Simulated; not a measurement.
**Te2W (model structure): what the settings do to the optical spectrum**

How far do the settings move the optical read-outs of Te2W (model structure)? The structure is a model built here, which may or may not match a known phase.

Calculated with an electronic-structure code; DFT, PBE, plane-wave PAW, default files, scalar-relativistic, independent-particle optical response without local fields.

## 1. Starting point

The cell holds 3 atoms: 1 W and 2 Te. Cell: a = 3.620 Å, b = 3.620 Å, c = 31.080 Å, α = 90.0°, β = 90.0°, γ = 120.0°. All Mo replaced by W in a single layer of Te2Mo. Vacuum lies along c. The height across the vacuum is the one that the program set for its solve, not the one typed.

## 2. Relaxation

The structure was built or cut out here, so it is relaxed before any spectrum is computed.

This step: DFT, PBE, plane-wave PAW, default files, scalar-relativistic, relaxation.

Input file input.yaml:

```yaml
crystal:
  lattice:
    - [3.61984601, 0.0, 0.0]
    - [-1.80992301, 3.13487861, 0.0]
    - [0.0, 0.0, 19.579974]
  atoms:
    - { symbol: W, position: [0.66666667, 0.33333333, 0.5] }
    - { symbol: Te, position: [0.0, 0.0, 0.59295001] }
    - { symbol: Te, position: [0.0, 0.0, 0.40704999] }
  periodic: [true, true, false]
kpoints:
  mp_grid: { grid: [9, 9, 1] }
scf:
  occupations: { method: fermi_dirac, width: 0.05 }
hamiltonian:
  xc: pbe
  pseudopotentials: { kind: paw }
output:
  forces: true
  stress: true
relax:
  f_tol: 0.02
  max_steps: 50
  cell: {}
```

The run is started by

```
$ dft run input.yaml --threads 4 --pin off --max-ram 8192MiB --backend cpu --events-out ev --progress --plain --runs-dir out
```

Numbers of over 12 decimals in the logs are rounded to 6 here.

The log of the run:

```text
[...]
cell:  # Å, volume = 340.7989 Å³
    - [3.558315, 2.8376819495417877e-9, 0]
    - [-1.779158, 3.081591, 0]
    - [0, 0, 31.079835]
  atoms:
    - { symbol: W, position: [0.666667, 0.333333, 0.314995] }
    - { symbol: Te, position: [-8.631744805675922e-17, 6.167905696954367e-17, 0.373343] }
    - { symbol: Te, position: [-8.638391137533067e-17, 6.167905696960488e-17, 0.256646] }
[key lines of the parts left out:]
SCF converged after 7 iterations
Free energy (F): -24344.933555 eV
Fermi energy:    -4.149693 eV
P = ½ c Tr σ = 0.0029 N/m
```

Elapsed: 18 s, on 4 threads of Intel Xeon Platinum 8488C (Sapphire Rapids), shared host; peak memory 0.72 GiB.

With the open boundary the program solves in a cell lengthened to 31.1 Å along the normal; volumes below are of that cell.

Step by step:

| step | energy less that of the first step (eV) | largest force component (eV/Å) | volume (Å³) |
| --- | --- | --- | --- |
| 1 | 0.0000 | 0.4058 | 352.69 |
| 2 | 0.0485 | 1.1527 | 340.49 |
| 3 | -0.0289 | 0.0769 | 345.90 |
| 4 | -0.0334 | 0.0203 | 339.68 |
| 5 | -0.0335 | 0.0048 | 340.80 |
| 6* | -0.0330 | 0.0049 | 340.80 |

Relaxation steps marked * repeat the geometry before them on a plane-wave basis chosen anew for their cell, so energy and pressure can jump there. Relaxation step 2 was tried and not accepted.

Forces are held to the 12 operations that the run works with; a distortion that breaks them can't arise in this run.

```
cell as run  before  after  change
      a (Å)   3.620  3.558  -1.7 %
      b (Å)   3.620  3.558  -1.7 %
```

The relaxed structure:

```
W Te
1.0
     3.55832    0.00000    0.00000
    -1.77916    3.08159    0.00000
     0.00000    0.00000   31.07984
W Te
1 2
Direct
  0.66667 0.33333 0.31499
  0.00000 0.00000 0.37334
  0.00000 0.00000 0.25665
```

The relaxation ends with a largest force component of 0.0049 eV/Å.

## 3. Spectrum

The spectrum is a sum over vertical transitions between filled and empty bands at the fixed density, so many empty bands are needed.

This step: DFT, PBE, plane-wave PAW, default files, scalar-relativistic, independent-particle optical response without local fields.

Input file input.yaml:

```yaml
crystal:
  lattice:
    - [3.5583152759, 2.8e-09, 0.0]
    - [-1.7791576404, 3.0815914222, 0.0]
    - [0.0, 0.0, 18.63]
  atoms:
    - { symbol: W, position: [0.6666666667, 0.3333333333, 0.5] }
    - { symbol: Te, position: [0.0, 0.0, 0.5973407265] }
    - { symbol: Te, position: [0.0, 0.0, 0.4026592735] }
kpoints:
  mp_grid: { grid: [9, 9, 1] }
scf:
  occupations: { method: fixed }
hamiltonian:
  xc: pbe
  pseudopotentials: { kind: paw }
output:
  optics:
    e_range: [0, 15]
    de: 0.05
    sigma: 0.1
    nscf_kmesh: { grid: [15, 15, 1] }
    bands: { spectra_wanted_up_to: 15 }
```

The log of the run:

```text
[...]
Crystal: 3 atoms, lattice volume = 204.283 Å³
Basis set: ecut = 420 eV, 3957 PW (Γ)
Bands: 28, of which v1, the nominal top of the filled ones, is band 23 counted from 1 (22 counted from 0)
[...]
k-points: 12 of 81 (time reversal used)
[...]
SCF 1 converged in 10 iterations: F = -24344.933638 eV  dr2 = 2.40e-12
[...]
SCF converged after 10 iterations
Free energy (F): -24344.933638 eV
[...]
Fermi energy:    1.756099 eV
[...]
(head of the table of spectra)
# eps_inf(xx yy zz) = 7.907019 7.907019 4.335928
# eps_inf_bands = all
# eps_inf_summed_bands(xx yy zz) = 7.865046 7.865046 4.296504
# eps_inf_completed(xx yy zz) = 7.907019 7.907019 4.335928
# k_sum = mesh_cells
# eps2_relative_error = 0.0013
# eps_inf_relative_error = 0.0037
# f_sum_n_eff(xx yy zz) = 28.084052 28.084052 28.349822 of n_electrons = 46.000000
# f_sum_n_eff_momentum_only(xx yy zz) = 19.399100 19.399100 19.582951
# n_bands = 71
# n_bands_set_by = photon_energy
# valid_up_to_ev = 21.147007
# evaluated_top_ev = 97.350000
# all_electron_strengths = true
# band_completion = completed
# lanczos_steps = 10
# wanted_up_to_ev = 15.000000
# change_inside_cells = 0.0018 (estimated)
```

Run time: 25 s. Hardware: 4 threads; peak memory 1.4 GiB.

Read-outs, printed or worked out from the files:

| Property | Result |
| --- | --- |
| static polarisability along x | 10.24 Å |
| onset (0.5 % absorbance, or the direct gap if higher) | 1.061 eV |
| strongest absorbance peak | 3.697 eV |
| peak absorbance | 24.01 % |
| least direct gap on the mesh | 1.061 eV |
| bands summed | 71 |
| spectra valid up to | 21.15 eV |
| program's estimate of the k-sum error in Im epsilon | 0.13 % |
| electrons in the f-sum | 28.08 |

The absorbance of the free sheet, E ∥ x or y has structure finer than the step of the table below, so its rows give means over 0.5 eV, whole bins alone (the curve runs from 0 to 15 eV). Peaks (eV: height): 2.00: 16.6, 3.70: 24.0, 5.35: 23.6, 8.55: 17.9.

The absorbance of the free sheet, E ∥ x or y by photon energy; means over each step:

photon energy (eV), absorbance of the free sheet, E ∥ x or y (%) and a bar:
```
      0.5        0.0 
      1.0        1.5 ##
      1.5        3.9 #####
      2.0       13.6 ##################
      2.5       10.9 ###############
      3.0       16.1 #####################
      3.5       22.5 ##############################
      4.0       20.7 ############################
      4.5       15.5 #####################
      5.0       16.1 #####################
      5.5       18.8 #########################
      6.0        8.2 ###########
      6.5        8.9 ############
      7.0        9.7 #############
      7.5        8.8 ############
      8.0       13.3 ##################
      8.5       16.3 ######################
      9.0       15.6 #####################
      9.5       12.8 #################
     10.0        9.9 #############
     10.5        8.2 ###########
     11.0        8.6 ###########
     11.5        6.1 ########
     12.0        7.0 #########
     12.5        6.4 #########
     13.0        6.1 ########
     13.5        5.9 ########
     14.0        4.4 ######
     14.5        4.3 ######
```

## 4. Another setting tried

In this try the input is made faulty on purpose, to show what that does.

input.yaml: that of step 3 with these lines changed.

```diff
@@ -13,2 +13,3 @@
   occupations: { method: fixed }
+  max_iter: 60
 hamiltonian:
@@ -23 +24,2 @@
     bands: { spectra_wanted_up_to: 15 }
+    scissors: -12.0
```

The log of the run:

```text
Engine: dft, x86_64-unknown-linux-gnu
Pseudopotentials: kind: paw
Pseudopotential: W, paw, valence charge 14, recommended cutoff 420 eV (normal), W.paw
Pseudopotential: Te, paw, valence charge 16, recommended cutoff 420 eV (normal), Te.paw
Functional definition: PBE
  parameter kappa = 0.804
  parameter beta = 0.066725
  exchange = pbe_x(kappa = kappa, mu = beta*pi^2/3)
  correlation = pbe_c(beta = beta)
Crystal: 3 atoms, lattice volume = 204.283 Å³
Basis set: ecut = 420 eV, 3957 PW (Γ)
Bands: 28, of which v1, the nominal top of the filled ones, is band 23 counted from 1 (22 counted from 0)
Symmetry: 12 space group operations
Space group: P-6m2 (ITA 187), of the structure as read, at distance tolerance 5.9e-5 Å
k-points: 12 of 81 (time reversal used)
Non-local potential: W, projectors of the file, l = 0: 3, l = 1: 2, l = 2: 2, l = 3: 1
Non-local potential: Te, projectors of the file, l = 0: 2, l = 1: 2, l = 2: 2, l = 3: 2
PAW form: soft (Blöchl's): semilocal exchange-correlation on the pseudo side does not see the compensation charge
PAW one-centre angular grid: W, 590 points (default); XC on 64 Gauss nodes
PAW one-centre angular grid: Te, 590 points (default); XC on 64 Gauss nodes
Initial density: superposition of atomic densities (neutral atoms: chi_scale 0, normalization atom), corrected by the library's trained network
Initial wavefunctions: pseudopotential atomic-orbital guess
Functional: x = pbe(κ = 0.804, μ = 0.219515), c = pbe(β = 0.066725)
SCF iter   1: F=—  HF=-24344.926060 eV  |F-HF|=—  |Δ(HF+E_count)|=         —  Δρ=2.72e-3  dr2=7.06e-3  ethr=1.77e-3  ⟨swp⟩=5.9  Hψ=1306  notcnv=0  defer=34
preconditioner: auto → Resta (q_TF=auto, 2.128 Å⁻¹)  ε∞=3.2  [insulator: Δε(μ)=1.075 eV  Ē_g=7.467 eV  n_scr=30 (ndim 8)  ℏωp=11.0 eV  f_vac=0.604  ε∞_Penn≈3.2  vacuum switching on, ρ_ref=4.0e-3 e/Å³]
SCF iter   2: F=—  HF=-24344.931075 eV  |F-HF|=—  |Δ(HF+E_count)|=   5.01e-3  Δρ=1.47e-3  dr2=2.17e-3  ethr=1.53e-5  ⟨swp⟩=3.0  Hψ=752  notcnv=0  defer=36
SCF iter   3: F=—  HF=-24344.933651 eV  |F-HF|=—  |Δ(HF+E_count)|=   2.58e-3  Δρ=1.79e-4  dr2=1.79e-4  ethr=4.73e-6  ⟨swp⟩=2.3  Hψ=460  notcnv=0  defer=36
SCF iter   4: F=—  HF=-24344.933661 eV  |F-HF|=—  |Δ(HF+E_count)|=   1.01e-5  Δρ=1.26e-4  dr2=9.90e-5  ethr=3.89e-7  ⟨swp⟩=3.0  Hψ=658  notcnv=0  defer=36
SCF iter   5: F=—  HF=-24344.933655 eV  |F-HF|=—  |Δ(HF+E_count)|=   6.50e-6  Δρ=4.55e-5  dr2=1.03e-5  ethr=2.15e-7  ⟨swp⟩=2.0  Hψ=380  notcnv=0  defer=31
SCF iter   6: F=—  HF=-24344.933659 eV  |F-HF|=—  |Δ(HF+E_count)|=   4.57e-6  Δρ=1.64e-5  dr2=1.11e-6  ethr=2.24e-8  ⟨swp⟩=2.0  Hψ=408  notcnv=0  defer=29
SCF iter   7: F=—  HF=-24344.933638 eV  |F-HF|=—  |Δ(HF+E_count)|=   2.15e-5  Δρ=4.53e-6  dr2=8.52e-8  ethr=2.40e-9  ⟨swp⟩=2.0  Hψ=429  notcnv=0  defer=25
SCF iter   8: F=—  HF=-24344.933638 eV  |F-HF|=—  |Δ(HF+E_count)|=   3.30e-8  Δρ=7.76e-7  dr2=3.03e-9  ethr=1.85e-10  ⟨swp⟩=2.1  Hψ=433  notcnv=0  defer=25
SCF iter   9: F=—  HF=-24344.933638 eV  |F-HF|=—  |Δ(HF+E_count)|=   1.54e-9  Δρ=1.44e-7  dr2=5.79e-11  ethr=6.60e-12  ⟨swp⟩=3.0  Hψ=655  notcnv=0  defer=25
SCF iter  10: F=-24344.933638 eV  HF=-24344.933638 eV  |F-HF|=0.00e0  |Δ(HF+E_count)|=  5.82e-11  Δρ=3.79e-8  dr2=2.40e-12  ethr=1.00e-12  ⟨swp⟩=11.7  Hψ=1516  notcnv=0
SCF 1 converged in 10 iterations: F = -24344.933638 eV  dr2 = 2.40e-12
[...]
NSCF: frozen V_eff on 27 k-points
WARN: output.optics: the band pass at 136 bands failed: optics analysis refused: output.optics.scissors = -12 eV cannot be applied: the least direct gap is 1.060789 eV, at k = (0.333333, 0.333333, 0.000000) in fractional coordinates (k-point 26, solve channel 0, both counted from 0), and the shift would move that transition to zero photon energy or below. Give a shift above -1.060789 eV, or none. The run goes on with spectra that are summed over 28 bands without it; where that sum gives spectra that were to be completed, the notice optics_band_completion says what they give
NSCF: frozen V_eff on 27 k-points
WARN: output.optics: not made: optics analysis refused: output.optics.scissors = -12 eV cannot be applied: the least direct gap is 1.060789 eV, at k = (0.333333, 0.333333, 0.000000) in fractional coordinates (k-point 26, solve channel 0, both counted from 0), and the shift would move that transition to zero photon energy or below. Give a shift above -1.060789 eV, or none. The run goes on to what it still can, and will not end as completed
SCF converged after 10 iterations
Free energy (F): -24344.933638 eV
Harris-Foulkes:  -24344.933638 eV  (|F-HF|=0.00e0)
Internal energy: -24344.933638 eV  (E = F + TS)
E sigma→0 (E₀):  -24344.933638 eV
Fermi energy:    1.756099 eV
--- Per-component energies (eV) ---
  E_band       = -1109.529796
  E_kinetic    = 811.696229
  E_local      = -29753.528624  (includes V_loc(G=0)·N_el)
  E_nonlocal   = -618.345418
  E_hartree    = 14892.085154
  E_xc         = -515.125134
  E_vxc        = -446.634196  (∫ρ·V_xc dr)
  E_paw        = -17888.442903  (= ΣΔE_a)
  E_vpaw       = -886.887613  (= ΣTr[D̂ρ^β])
  E_aug_tail   = -0.000424  (compensation charges beyond the density's cutoff)
  E_ewald      = 8726.727483
  E_smearing   = -0.000000  (= −TS)
  E_closure    = -0.000000  (closes the sum)
  Σ components = -24344.933638   (vs F -24344.933638, Δ=0.00e0)
--- Band table (eV; the first three rows and the last of 12) ---
  k-point 0: bands = [... 19 lower, -0.0616, 0.8430, 0.8430, 1.2457, 4.7872, 4.7872, 5.0527, 5.0527, ... 1 higher]
  k-point 1: bands = [... 19 lower, 0.0811, 0.5976, 0.8338, 1.2185, 4.2074, 4.2697, 4.7230, 4.9840, ... 1 higher]
  k-point 2: bands = [... 19 lower, 0.0829, 0.4577, 0.4691, 0.9715, 3.4115, 4.0584, 4.0974, 5.3361, ... 1 higher]
  k-point 11: bands = [... 19 lower, -1.4394, -1.4218, -0.1329, 1.7561, 2.8169, 3.8326, 4.5705, 5.9785, ... 1 higher]
Error: optics analysis refused: output.optics.scissors = -12 eV cannot be applied: the least direct gap is 1.060789 eV, at k = (0.333333, 0.333333, 0.000000) in fractional coordinates (k-point 26, solve channel 0, both counted from 0), and the shift would move that transition to zero photon energy or below. Give a shift above -1.060789 eV, or none
```

Elapsed: 21 s, on 4 threads; peak memory 1.1 GiB.

The column dr2 measures how far the density is from self-consistency, as an energy; F and HF (Harris–Foulkes) agree once it is small.

The run ended with an error after its SCF cycle had converged; no result of it is taken.

The program's message: “Error: optics analysis refused: output.optics.scissors = -12 eV cannot be applied: the least direct gap is 1.060789 eV, at k = (0.333333, 0.333333, 0.000000) in fractional coordinates (k-point 26, sol …”

The fault put into the input: a negative scissors shift larger than the direct gap (output.optics.scissors = -12.0).

The base run's input doesn't have this fault.

## 5. Spin-orbit coupling

Spin-orbit coupling splits p, d and f bands, most on heavy atoms, and doubles the states to solve for.

This step: DFT, PBE, plane-wave PAW, default files, with spin-orbit coupling, independent-particle optical response without local fields.

input.yaml: that of step 4 with these lines changed.

```diff
@@ -13,6 +13,8 @@
   occupations: { method: fixed }
-  max_iter: 60
 hamiltonian:
   xc: pbe
-  pseudopotentials: { kind: paw }
+  pseudopotentials: { kind: paw_fr }
+magnetization:
+  noncollinear: true
+  spin_orbit: true
 output:
@@ -24,2 +26 @@
     bands: { spectra_wanted_up_to: 15 }
-    scissors: -12.0
```

The log of the run:

```text
[...]
Crystal: 3 atoms, lattice volume = 204.283 Å³
Basis set: ecut = 420 eV, 3957 PW (Γ)
Bands: 56, of which v1, the nominal top of the filled ones, is band 46 counted from 1 (45 counted from 0)
[...]
k-points: 12 of 81 (time reversal used)
[...]
SCF 1 converged in 12 iterations: F = -24374.956591 eV  dr2 = 4.79e-12
[...]
SCF converged after 12 iterations
Magnetization: |M| = 0.0000 μB,  M = (+0.0000, +0.0000, +0.0000) μB
[...]
Free energy (F): -24374.956591 eV
[...]
Fermi energy:    2.038820 eV
[...]
(head of the table of spectra)
# eps_inf(xx yy zz) = 8.210961 8.210961 4.349312
# eps_inf_bands = all
# eps_inf_summed_bands(xx yy zz) = 8.169249 8.169249 4.310005
# eps_inf_completed(xx yy zz) = 8.210961 8.210961 4.349312
# k_sum = mesh_cells
# eps2_relative_error = 0.0010
# eps_inf_relative_error = 0.0037
# f_sum_n_eff(xx yy zz) = 28.173929 28.173929 28.405164 of n_electrons = 46.000000
# f_sum_n_eff_momentum_only(xx yy zz) = 19.459275 19.459275 19.634982
# n_bands = 143
# n_bands_set_by = photon_energy
# valid_up_to_ev = 21.025411
# evaluated_top_ev = 97.300000
# all_electron_strengths = true
# band_completion = completed
# lanczos_steps = 10
# wanted_up_to_ev = 15.000000
# change_inside_cells = 0.0017 (estimated)
```

Run time: 3.4 min. Hardware: 4 threads; peak memory 2.4 GiB; 12 min of CPU time.

Numbers from this step:

- static polarisability along x: 10.69 Å
- onset (0.5 % absorbance, or the direct gap if higher): 0.7516 eV
- strongest absorbance peak: 3.319 eV
- peak absorbance: 23.24 %
- least direct gap on the mesh: 0.7443 eV
- bands summed: 143
- spectra valid up to: 21.03 eV
- program's estimate of the k-sum error in Im epsilon: 0.1 %
- electrons in the f-sum: 28.17

The absorbance of the free sheet has structure finer than the step of the table below, so its rows give means over 0.5 eV, whole bins alone (the curve runs from 0 to 15 eV). Peaks (eV: height): base run 2.00: 16.6, 3.70: 24.0, 5.35: 23.6, 8.55: 17.9; spin-orbit coupling 2.20: 15.9, 3.30: 23.1, 4.00: 21.4, 5.60: 19.6, 8.45: 17.7.

The runs together. The absorbance of the free sheet by photon energy; means over each step:

| photon energy (eV) | base run (%) | spin-orbit coupling (%) |
| --- | --- | --- |
| 0.5 | 0 | 0.0435 |
| 1.0 | 1.49 | 1.76 |
| 1.5 | 3.87 | 6.33 |
| 2.0 | 13.6 | 11.3 |
| 2.5 | 10.9 | 12.3 |
| 3.0 | 16.1 | 17.3 |
| 3.5 | 22.5 | 18.7 |
| 4.0 | 20.7 | 20.2 |
| 4.5 | 15.5 | 16.4 |
| 5.0 | 16.1 | 16.3 |
| 5.5 | 18.8 | 18.0 |
| 6.0 | 8.21 | 9.49 |
| 6.5 | 8.91 | 9.82 |
| 7.0 | 9.71 | 9.38 |
| 7.5 | 8.80 | 9.58 |
| 8.0 | 13.3 | 12.6 |
| 8.5 | 16.3 | 16.6 |
| 9.0 | 15.6 | 14.4 |
| 9.5 | 12.8 | 13.0 |
| 10.0 | 9.85 | 10.1 |
| 10.5 | 8.16 | 8.60 |
| 11.0 | 8.60 | 8.16 |
| 11.5 | 6.09 | 6.48 |
| 12.0 | 7.03 | 6.84 |
| 12.5 | 6.40 | 6.79 |
| 13.0 | 6.13 | 6.33 |
| 13.5 | 5.86 | 5.72 |
| 14.0 | 4.42 | 4.61 |
| 14.5 | 4.34 | 4.38 |

The static polarisability goes from 10.2 to 10.7 Å, the least direct gap goes from 1.06 to 0.744 eV, the onset goes from 1.06 to 0.752 eV and the strongest peak goes from 3.70 to 3.32 eV, at 8.1 times the base run's time.

(Part 1 of 2 ends here.)

[Logs are printed without paths, hosts, clocks, repeated set-up lines and the standing remarks that a program may print on its own settings, such as how far it seeks lower states.]

[Hosts, paths, dates, database ids (printed as entryN), source tags and the programs' standing remarks are cut or masked in the printed files.]
